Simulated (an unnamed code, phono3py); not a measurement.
# Phonon transport in Ge (Germanium, Fd-3m), part 2 of 3

Aim: the lattice thermal conductivity of Germanium against temperature, and which phonons carry it.

unnamed code; DFT LDA, scalar-relativistic, plane waves, PAW.

So far. Step 2 (A first coarse run): The start is under -1.2 GPa at this level and looks like a metal on this mesh. Step 4 (Relaxing to small residual forces and stress): The residual pressure is 0.0022 GPa, small enough for phonons.

### 5. A faulty attempt

This input was changed on purpose, to see how the program answers.

File input.yaml:

```yaml
crystal:
  lattice:
    - [0.0, 2.8110171274, 2.8110171274]
    - [2.8110171274, 0.0, 2.8110171274]
    - [2.8110171274, 2.8110171274, 0.0]
  atoms:
    - { symbol: Ge, position: [0.0, 0.0, 0.0] }
    - { symbol: Ge, position: [0.25, 0.25, 0.25] }
kpoints:
  mp_grid: { grid: [11, 11, 11] }
hamiltonian:
  xc: lda
scf:
  occupations: { method: methfessel_paxton, width: 0.2 }
  max_iter: 50
output:
  eigenvalues: true
phonons:
  supercell: [2, 2, 2]
  dielectric: false
  third_order: { supercell: [2, 2, 2], pair_cutoff: 2.584 }
  lattice_thermal_conductivity:
    qmesh: [9, 9, 9]
    temperatures: [300]
    isotope_mass_variance: [{ species: Ge, variance: 0.0005867 }]
```

Started as:

```console
$ dft run input.yaml --threads 16 --pin off --max-ram 30720MiB --backend cpu --events-out ev --progress --plain --runs-dir out
```

Numbers of over 12 decimals in the logs are rounded to 6 here.

The log of the run:

```text
Error: 6 input errors — fix all and re-run
  1. invalid value for `phonons.supercell`: axis 0: the count 2 must divide kpoints.mp_grid.grid dimension 11 — the displaced supercells solve the k-mesh folded onto them, whose points must be the deck's own; the next dimension that the batch's repeats divide is 12
  2. invalid value for `phonons.supercell`: axis 1: the count 2 must divide kpoints.mp_grid.grid dimension 11 — the displaced supercells solve the k-mesh folded onto them, whose points must be the deck's own; the next dimension that the batch's repeats divide is 12
  3. invalid value for `phonons.supercell`: axis 2: the count 2 must divide kpoints.mp_grid.grid dimension 11 — the displaced supercells solve the k-mesh folded onto them, whose points must be the deck's own; the next dimension that the batch's repeats divide is 12
  4. invalid value for `phonons.third_order.supercell`: axis 0: the count 2 must divide kpoints.mp_grid.grid dimension 11 — the displaced supercells solve the k-mesh folded onto them, whose points must be the deck's own; the next dimension that the batch's repeats divide is 12
  5. invalid value for `phonons.third_order.supercell`: axis 1: the count 2 must divide kpoints.mp_grid.grid dimension 11 — the displaced supercells solve the k-mesh folded onto them, whose points must be the deck's own; the next dimension that the batch's repeats divide is 12
  6. invalid value for `phonons.third_order.supercell`: axis 2: the count 2 must divide kpoints.mp_grid.grid dimension 11 — the displaced supercells solve the k-mesh folded onto them, whose points must be the deck's own; the next dimension that the batch's repeats divide is 12
```

It took 0.05 s on 16 threads of Arm Neoverse N1, shared host; peak memory 0.031 GiB.

The program refused the input before any cycle.

The program's message: “Error: 6 input errors — fix all and re-run
  1. invalid value for `phonons.supercell`: axis 0: the count 2 must divide kpoints.mp_grid.grid dimension 11 — the displaced supercells solve the k-mesh fol …”

The fault put into the input: a k mesh that the supercell doesn't divide.

### 6. A cheap rung

A small supercell and a short cutoff cost little, and show how far such settings carry.

input.yaml, the sections that differ from step 5:

```yaml
kpoints:
  mp_grid: { grid: [12, 12, 12] }
scf:
  occupations: { method: methfessel_paxton, width: 0.2 }
phonons:
  method: fd
  qmesh: [4, 4, 4]
  temperatures: { t_max: 1000, t_step: 50 }
  qpath:
    path:
      - [[0.0, 0.0, 0.0], [0.5, 0.0, 0.5], [0.625, 0.25, 0.625]]
      - [[0.375, 0.375, 0.75], [0.0, 0.0, 0.0], [0.5, 0.5, 0.5], [0.5, 0.25, 0.75], [0.5, 0.0, 0.5]]
    npoints: 10
  third_order: { supercell: [2, 2, 2], pair_cutoff: 2.584 }
  lattice_thermal_conductivity:
    qmesh: [11, 11, 11]
    temperatures: [50.0, 100.0, 150.0, 200.0, 300.0, 400.0, 500.0, 600.0, 800.0, 1000.0]
    isotope_mass_variance: [{ species: Ge, variance: 0.0005867 }]
  dielectric: false
# crystal, hamiltonian, output: as in step 5
```

The log of the run:

```text
[...]
Crystal: 8 atoms, lattice volume = 177.697 Å³
Basis set: ecut = 420 eV, 3487 PW (Γ), FFT grids on a1, a2, −a1+2a2+a3
Bands: 72, of which v1, the nominal top of the filled ones, is band 56 counted from 1 (55 counted from 0)
Symmetry: 16 space group operations
k-points: 121 of 432
[...]
SCF iter   1: F=—  HF=-33725.756081 eV  |F-HF|=—  |Δ(HF+E_count)|=         —  Δρ=2.99e-8  dr2=8.48e-13  ethr=1.00e-12  ⟨swp⟩=3.0  Hψ=21914  notcnv=0
[...]
SCF iter   2: F=-33725.756081 eV  HF=-33725.756081 eV  |F-HF|=1.46e-11  |Δ(HF+E_count)|=  1.46e-11  S|Δr|=    0.00e0  Δρ=1.90e-8  dr2=3.71e-13  ethr=1.00e-12  ⟨swp⟩=2.0  Hψ=15976  notcnv=0
SCF 1 converged in 2 iterations: F = -33725.756081 eV  dr2 = 3.71e-13
[...]
Symmetry: 2 space group operations
k-points: 121 of 432 (time reversal used)
[...]
SCF iter  10: F=-33725.756044 eV  HF=-33725.756044 eV  |F-HF|=0.00e0  |Δ(HF+E_count)|=    0.00e0  S|Δr|=    0.00e0  Δρ=1.47e-8  dr2=9.48e-13  ethr=1.00e-12  ⟨swp⟩=4.9  Hψ=30111  notcnv=0
SCF 2 converged in 10 iterations: F = -33725.756044 eV  dr2 = 9.48e-13
[...]
SCF iter   4: F=-33725.756044 eV  HF=-33725.756044 eV  |F-HF|=0.00e0  |Δ(HF+E_count)|=    0.00e0  S|Δr|=    0.00e0  Δρ=2.25e-8  dr2=1.45e-12  ethr=1.00e-12  ⟨swp⟩=4.4  Hψ=29648  notcnv=0
SCF 3 converged in 4 iterations: F = -33725.756044 eV  dr2 = 1.45e-12
[...]
Symmetry: 1 space group operations
k-points: 218 of 432 (time reversal used)
[...]
SCF iter   9: F=-33725.756047 eV  HF=-33725.756047 eV  |F-HF|=0.00e0  |Δ(HF+E_count)|=  3.64e-11  S|Δr|=    0.00e0  Δρ=4.52e-8  dr2=5.64e-12  ethr=1.00e-12  ⟨swp⟩=4.1  Hψ=66958  notcnv=0
SCF 4 converged in 9 iterations: F = -33725.756047 eV  dr2 = 5.64e-12
[...]
SCF iter   4: F=-33725.756047 eV  HF=-33725.756047 eV  |F-HF|=2.18e-11  |Δ(HF+E_count)|=  1.46e-11  S|Δr|=    0.00e0  Δρ=2.22e-8  dr2=1.26e-12  ethr=1.00e-12  ⟨swp⟩=4.0  Hψ=53222  notcnv=0
SCF 5 converged in 4 iterations: F = -33725.756047 eV  dr2 = 1.26e-12
Basis set: ecut = 420 eV, 3473 PW (Γ), FFT grids on a1, a2, −2a1−2a2+a3
Symmetry: 32 space group operations
k-points: 98 of 432
SCF iter   1: F=—  HF=-33725.756081 eV  |F-HF|=—  |Δ(HF+E_count)|=         —  Δρ=4.04e-8  dr2=1.74e-12  ethr=1.00e-12  ⟨swp⟩=3.0  Hψ=17760  notcnv=0
[...]
SCF iter   2: F=-33725.756081 eV  HF=-33725.756081 eV  |F-HF|=1.46e-11  |Δ(HF+E_count)|=    0.00e0  S|Δr|=    0.00e0  Δρ=2.49e-8  dr2=6.47e-13  ethr=1.00e-12  ⟨swp⟩=2.3  Hψ=13009  notcnv=0
SCF 6 converged in 2 iterations: F = -33725.756081 eV  dr2 = 6.47e-13
Symmetry: 4 space group operations
k-points: 98 of 432 (time reversal used)
[...]
SCF iter   9: F=-33725.756042 eV  HF=-33725.756042 eV  |F-HF|=7.28e-12  |Δ(HF+E_count)|=  7.28e-12  S|Δr|=    0.00e0  Δρ=3.68e-8  dr2=4.86e-12  ethr=1.00e-12  ⟨swp⟩=4.0  Hψ=30094  notcnv=0
SCF 7 converged in 9 iterations: F = -33725.756042 eV  dr2 = 4.86e-12
[...]
SCF iter   4: F=-33725.756042 eV  HF=-33725.756042 eV  |F-HF|=1.46e-11  |Δ(HF+E_count)|=  7.28e-12  S|Δr|=    0.00e0  Δρ=2.51e-8  dr2=2.10e-12  ethr=1.00e-12  ⟨swp⟩=4.6  Hψ=24052  notcnv=0
SCF 8 converged in 4 iterations: F = -33725.756042 eV  dr2 = 2.10e-12
[...]
SCF 9 converged in 9 iterations: F = -33725.756047 eV  dr2 = 3.00e-12
Basis set: ecut = 420 eV, 3501 PW (Γ), FFT grids on a1, a2, −2a1+2a2+a3
Symmetry: 64 space group operations
k-points: 56 of 432
[...]
SCF 10 converged in 2 iterations: F = -33725.756081 eV  dr2 = 4.00e-13
[...]
SCF 11 converged in 9 iterations: F = -33725.756045 eV  dr2 = 5.93e-12
Basis set: ecut = 420 eV, 3491 PW (Γ), FFT grids on a1, a2, 2a1−a2+a3
k-points: 50 of 432
[...]
SCF 12 converged in 2 iterations: F = -33725.756081 eV  dr2 = 3.72e-13
k-points: 130 of 432 (time reversal used)
[...]
SCF 13 converged in 8 iterations: F = -33725.756046 eV  dr2 = 3.41e-12
[...]
SCF 14 converged in 4 iterations: F = -33725.756046 eV  dr2 = 1.99e-12
Basis set: ecut = 420 eV, 3517 PW (Γ), FFT grids on a1, a2, −a1−a2+a3
Symmetry: 48 space group operations
k-points: 49 of 432
[...]
SCF 15 converged in 2 iterations: F = -33725.756080 eV  dr2 = 4.48e-13
[...]
SCF 16 converged in 8 iterations: F = -33725.756044 eV  dr2 = 6.17e-13
[...]
SCF 17 converged in 4 iterations: F = -33725.756044 eV  dr2 = 3.83e-12
Crystal: 16 atoms, lattice volume = 355.394 Å³
Basis set: ecut = 420 eV, 6879 PW (Γ)
Bands: 144, of which v1, the nominal top of the filled ones, is band 112 counted from 1 (111 counted from 0)
Symmetry: 192 space group operations
k-points: 16 of 216 (time reversal used)
[...]
SCF 18 converged in 10 iterations: F = -67451.512161 eV  dr2 = 9.17e-11
[...]
k-points: 32 of 216 (time reversal used)
[...]
SCF 19 converged in 3 iterations: F = -67451.512161 eV  dr2 = 3.49e-10
[...]
Symmetry: 6 space group operations
[...]
SCF 20 converged in 10 iterations: F = -67451.506733 eV  dr2 = 1.17e-10
k-points: 68 of 216 (time reversal used)
[...]
SCF 21 converged in 10 iterations: F = -67451.495098 eV  dr2 = 3.93e-10
[...]
SCF 22 converged in 9 iterations: F = -67451.507798 eV  dr2 = 9.75e-10
[...]
SCF 23 converged in 10 iterations: F = -67451.505226 eV  dr2 = 2.06e-10
[...]
SCF 24 converged in 10 iterations: F = -67451.497477 eV  dr2 = 3.09e-10
k-points: 112 of 216 (time reversal used)
[...]
SCF 25 converged in 10 iterations: F = -67451.503019 eV  dr2 = 2.53e-10
[...]
SCF 26 converged in 10 iterations: F = -67451.499926 eV  dr2 = 2.10e-10
[...]
SCF 27 converged in 10 iterations: F = -67451.500949 eV  dr2 = 3.16e-10
[...]
SCF iter  10: F=-67451.502056 eV  HF=-67451.502056 eV  |F-HF|=2.91e-11  |Δ(HF+E_count)|=  4.37e-11  S|Δr|=    0.00e0  Δρ=1.71e-7  dr2=1.85e-10  ethr=1.00e-12  ⟨swp⟩=4.0  Hψ=27317  notcnv=0
SCF 28 converged in 10 iterations: F = -67451.502056 eV  dr2 = 1.85e-10
[...]
SCF iter  10: F=-67451.507018 eV  HF=-67451.507018 eV  |F-HF|=1.46e-11  |Δ(HF+E_count)|=    0.00e0  S|Δr|=    0.00e0  Δρ=1.23e-7  dr2=1.14e-10  ethr=1.00e-12  ⟨swp⟩=3.2  Hψ=11918  notcnv=0
SCF 29 converged in 10 iterations: F = -67451.507018 eV  dr2 = 1.14e-10
[...]
SCF iter   9: F=-67451.507589 eV  HF=-67451.507589 eV  |F-HF|=1.46e-10  |Δ(HF+E_count)|=   4.92e-9  S|Δr|=    0.00e0  Δρ=3.78e-7  dr2=9.02e-10  ethr=1.00e-12  ⟨swp⟩=2.0  Hψ=33481  notcnv=0
SCF 30 converged in 9 iterations: F = -67451.507589 eV  dr2 = 9.02e-10
[...]
SCF iter  10: F=-67451.495879 eV  HF=-67451.495879 eV  |F-HF|=2.91e-11  |Δ(HF+E_count)|=  1.16e-10  S|Δr|=    0.00e0  Δρ=2.15e-7  dr2=3.42e-10  ethr=1.00e-12  ⟨swp⟩=4.0  Hψ=27472  notcnv=0
SCF 31 converged in 10 iterations: F = -67451.495879 eV  dr2 = 3.42e-10
[...]
SCF iter  10: F=-67451.498370 eV  HF=-67451.498370 eV  |F-HF|=2.91e-11  |Δ(HF+E_count)|=  1.46e-11  S|Δr|=    0.00e0  Δρ=1.76e-7  dr2=2.34e-10  ethr=1.00e-12  ⟨swp⟩=4.0  Hψ=27352  notcnv=0
SCF 32 converged in 10 iterations: F = -67451.498370 eV  dr2 = 2.34e-10
[...]
SCF iter  10: F=-67451.505284 eV  HF=-67451.505284 eV  |F-HF|=0.00e0  |Δ(HF+E_count)|=  1.46e-10  S|Δr|=    0.00e0  Δρ=1.69e-7  dr2=2.08e-10  ethr=1.00e-12  ⟨swp⟩=4.0  Hψ=26844  notcnv=0
SCF 33 converged in 10 iterations: F = -67451.505284 eV  dr2 = 2.08e-10
[...]
SCF iter  10: F=-67451.500188 eV  HF=-67451.500188 eV  |F-HF|=2.91e-11  |Δ(HF+E_count)|=  5.82e-11  S|Δr|=    0.00e0  Δρ=1.74e-7  dr2=2.07e-10  ethr=1.00e-12  ⟨swp⟩=4.0  Hψ=45090  notcnv=0
SCF 34 converged in 10 iterations: F = -67451.500188 eV  dr2 = 2.07e-10
[...]
SCF iter  10: F=-67451.503245 eV  HF=-67451.503245 eV  |F-HF|=5.82e-11  |Δ(HF+E_count)|=    0.00e0  S|Δr|=    0.00e0  Δρ=1.71e-7  dr2=2.44e-10  ethr=1.00e-12  ⟨swp⟩=4.0  Hψ=43616  notcnv=0
SCF 35 converged in 10 iterations: F = -67451.503245 eV  dr2 = 2.44e-10
[...]
SCF iter  10: F=-67451.502291 eV  HF=-67451.502291 eV  |F-HF|=1.46e-11  |Δ(HF+E_count)|=  1.46e-11  S|Δr|=    0.00e0  Δρ=1.71e-7  dr2=1.88e-10  ethr=1.00e-12  ⟨swp⟩=4.0  Hψ=27208  notcnv=0
SCF 36 converged in 10 iterations: F = -67451.502291 eV  dr2 = 1.88e-10
[...]
SCF iter  10: F=-67451.501071 eV  HF=-67451.501071 eV  |F-HF|=1.02e-10  |Δ(HF+E_count)|=  8.88e-10  S|Δr|=    0.00e0  Δρ=1.68e-7  dr2=2.84e-10  ethr=1.00e-12  ⟨swp⟩=3.3  Hψ=25370  notcnv=0
SCF 37 converged in 10 iterations: F = -67451.501071 eV  dr2 = 2.84e-10
SCF converged after 2 iterations
[...]
Free energy (F): -33725.756081 eV
[...]
Internal energy: -33725.756968 eV  (E = F + TS)
E sigma→0 (E₀):  -33725.756303 eV
Entropy (-TS):   0.000886 eV (0.111 meV/atom)
Fermi energy:    8.520955 eV
[...]
--- Band table (eV; the first three rows and the last of 121) ---
  k-point 0: bands = [... 52 lower, 7.0813, 8.4973, 8.5139, 8.5139, 8.5139, 8.6173, 9.8427, 9.8427, ... 12 higher]
  k-point 1: bands = [... 52 lower, 6.5700, 6.6901, 7.6231, 7.6934, 9.8660, 10.0963, 10.2209, 10.3164, ... 12 higher]
  k-point 2: bands = [... 52 lower, 6.8851, 7.0543, 8.0314, 8.0314, 9.3964, 9.6062, 10.0721, 10.1440, ... 12 higher]
  k-point 120: bands = [... 52 lower, 5.4745, 5.5323, 6.6441, 6.7329, 9.6097, 9.9108, 10.1460, 10.1570, ... 12 higher]
--- Phonons: 12 displaced members + 5 references (amplitude of the first 0.0025 Å, Σ member SCF iterations 82) ---
  ASR residual: 4.881e-4 → 0.000e0 eV/Å²; symmetrization residual: 3.301e-5 eV/Å²
  largest component of a force at the reference: 4.6e-7 eV/Å
  ASR residual per site (eV/Å²): 4.88e-4 4.88e-4
  Γ frequencies (cm⁻¹): 0.00 0.00 0.00 287.73 287.73 287.73
--- Phonons (by wavevector): 8 wavevectors in 5 supercells ---
  supercell 1 (4 cells, vectors [1, 0, 0], [0, 2, -1], [0, -4, 4] in multiples of the cell's): 4 displaced members by 0.0025 Å; free energy -33725.756081 eV; taken off its force constants: by the sum rule 2.8e-4, by the symmetrisation 2.3e-5 eV/Å²
  symmetry images taken by strict's conditions (phonons.symmetry_images: auto; settled by no image being taken that strict refuses)
[...]
q = [0.0000, 0.0000, 0.0000] (star 1, supercell 1; hermiticity 1.95e-17, symmetrization 4.16e-6): -0.00 -0.00 0.00 287.73 287.73 287.73
[...]
joined force constants: q→R imaginary residual 2.11e-18
  density of states and harmonic sums: on the 20×20×20 q-mesh, interpolated from the force constants of a 4×4×4 supercell (no non-analytic term)
  largest difference from the sums on the solved wave vectors: F 1.09e-2 eV, S 1.49e-5 and C_V 4.01e-6 eV/K
  zero-point energy: 0.069848 eV/cell   skipped modes (ω ≤ 0): 3   left out of the sums: 6.25e-5 of the cell's modes: C_V's classical limit lies that fraction below 3 k_B per atom; for a crystal, a wire or a layer, F and S can be off by more, and a phonons.interpolated_qmesh denser along its periods is the remedy for the sampling
--- Third-order force constants: 18 member SCFs in a 2×2×2 supercell (pair cutoff 2.584 Å, amplitude 0.03 Å, SCF threshold 1.00e-9 eV, Σ member SCF iterations 178) ---
[...]
26 force-constant blocks with the first atom in the home cell, fitted with 5 parameters over 2 symmetry orbits; no atom triplet left out
  sum-rule residual: 8.241e-1 → 2.089e-14 eV/Å³; symmetrization residual: 1.363e-2 eV/Å³; largest sum-rule correction relative to its orbit: 2.451e-2, on the orbit of the block of home site 0 with site 0 of cell (0, 0, 0) and site 0 of cell (0, 0, 0), whose norm before the correction was 6.732e1 eV/Å³
--- Lattice thermal conductivity: 11×11×11 mesh (56 irreducible points), tetrahedron method ---
  three-phonon and isotope scattering only; four-phonon, boundary and, in a metal, phonon-electron scattering are left out
  each conductivity is what the modes' populations carry and what the coherences between them add
  conductivity (a third of the tensor's trace), W/(m K), in the relaxation-time approximation and from the full solution:
       T (K)   relaxation time   full solution  iterations             ending  least Ritz value
       50.00          205.3841        199.8091           6          converged          7.754e-1
      100.00          104.1007        102.0676           7          converged          7.091e-1
      150.00           67.4434         66.8947           7          converged          6.967e-1
      200.00           50.4930         50.4794           7          converged          6.900e-1
      300.00           34.1547         34.4586           7          converged          6.813e-1
      400.00           26.0142         26.3785           7          converged          6.755e-1
      500.00           21.0733         21.4376           7          converged          6.713e-1
      600.00           17.7370         18.0844           7          converged          6.682e-1
      800.00           13.5010         13.8065           7          converged          6.637e-1
     1000.00           10.9162         11.1841           7          converged          6.608e-1
```

Elapsed: 20 min, on 16 threads; peak memory 6.7 GiB; 5.1 h of CPU time.

This step gave:

| Quantity | Value |
| --- | --- |
| Γ frequencies | 0, 0, 0, 287.7, 287.7, 287.7 cm⁻¹ (negative: imaginary) |
| lowest frequency on the path | 0 cm⁻¹ |
| zero-point energy | 0.06985 eV/cell |
| point group | m-3m |
| highest frequency | 289.6 cm⁻¹ |
| Debye temperature from the second moment | 383 K |
| κ at 300 K (relaxation time) | 34.15 W/m/K |
| κ at 300 K (full solution) | 34.46 W/m/K |
| dipole term | none |
| mean free path at half of κ | 142 nm |
| share of κ above the three lowest branches | 0.065 |
| third-order blocks | 26 |
| periodic aliases dropped | 0 |
| largest relative sum-rule correction | 0.02451 |
| displaced cells, third order | 18 |

[end of part 2 of 3]

[Logs are printed without paths, hosts, clocks, repeated set-up lines and the standing remarks that a program may print on its own settings, such as how far it seeks lower states.]

[Hosts, paths, dates, database ids (printed as entryN), source tags and the programs' standing remarks are cut or masked in the printed files.]

[A step with changed settings may run another functional than the one named; its input shows which.]

[Pressures of single members of a volume series are the stress at the run's cutoff; with an incomplete basis they can lie off −dE/dV of the same runs, and they are not shown converged.]
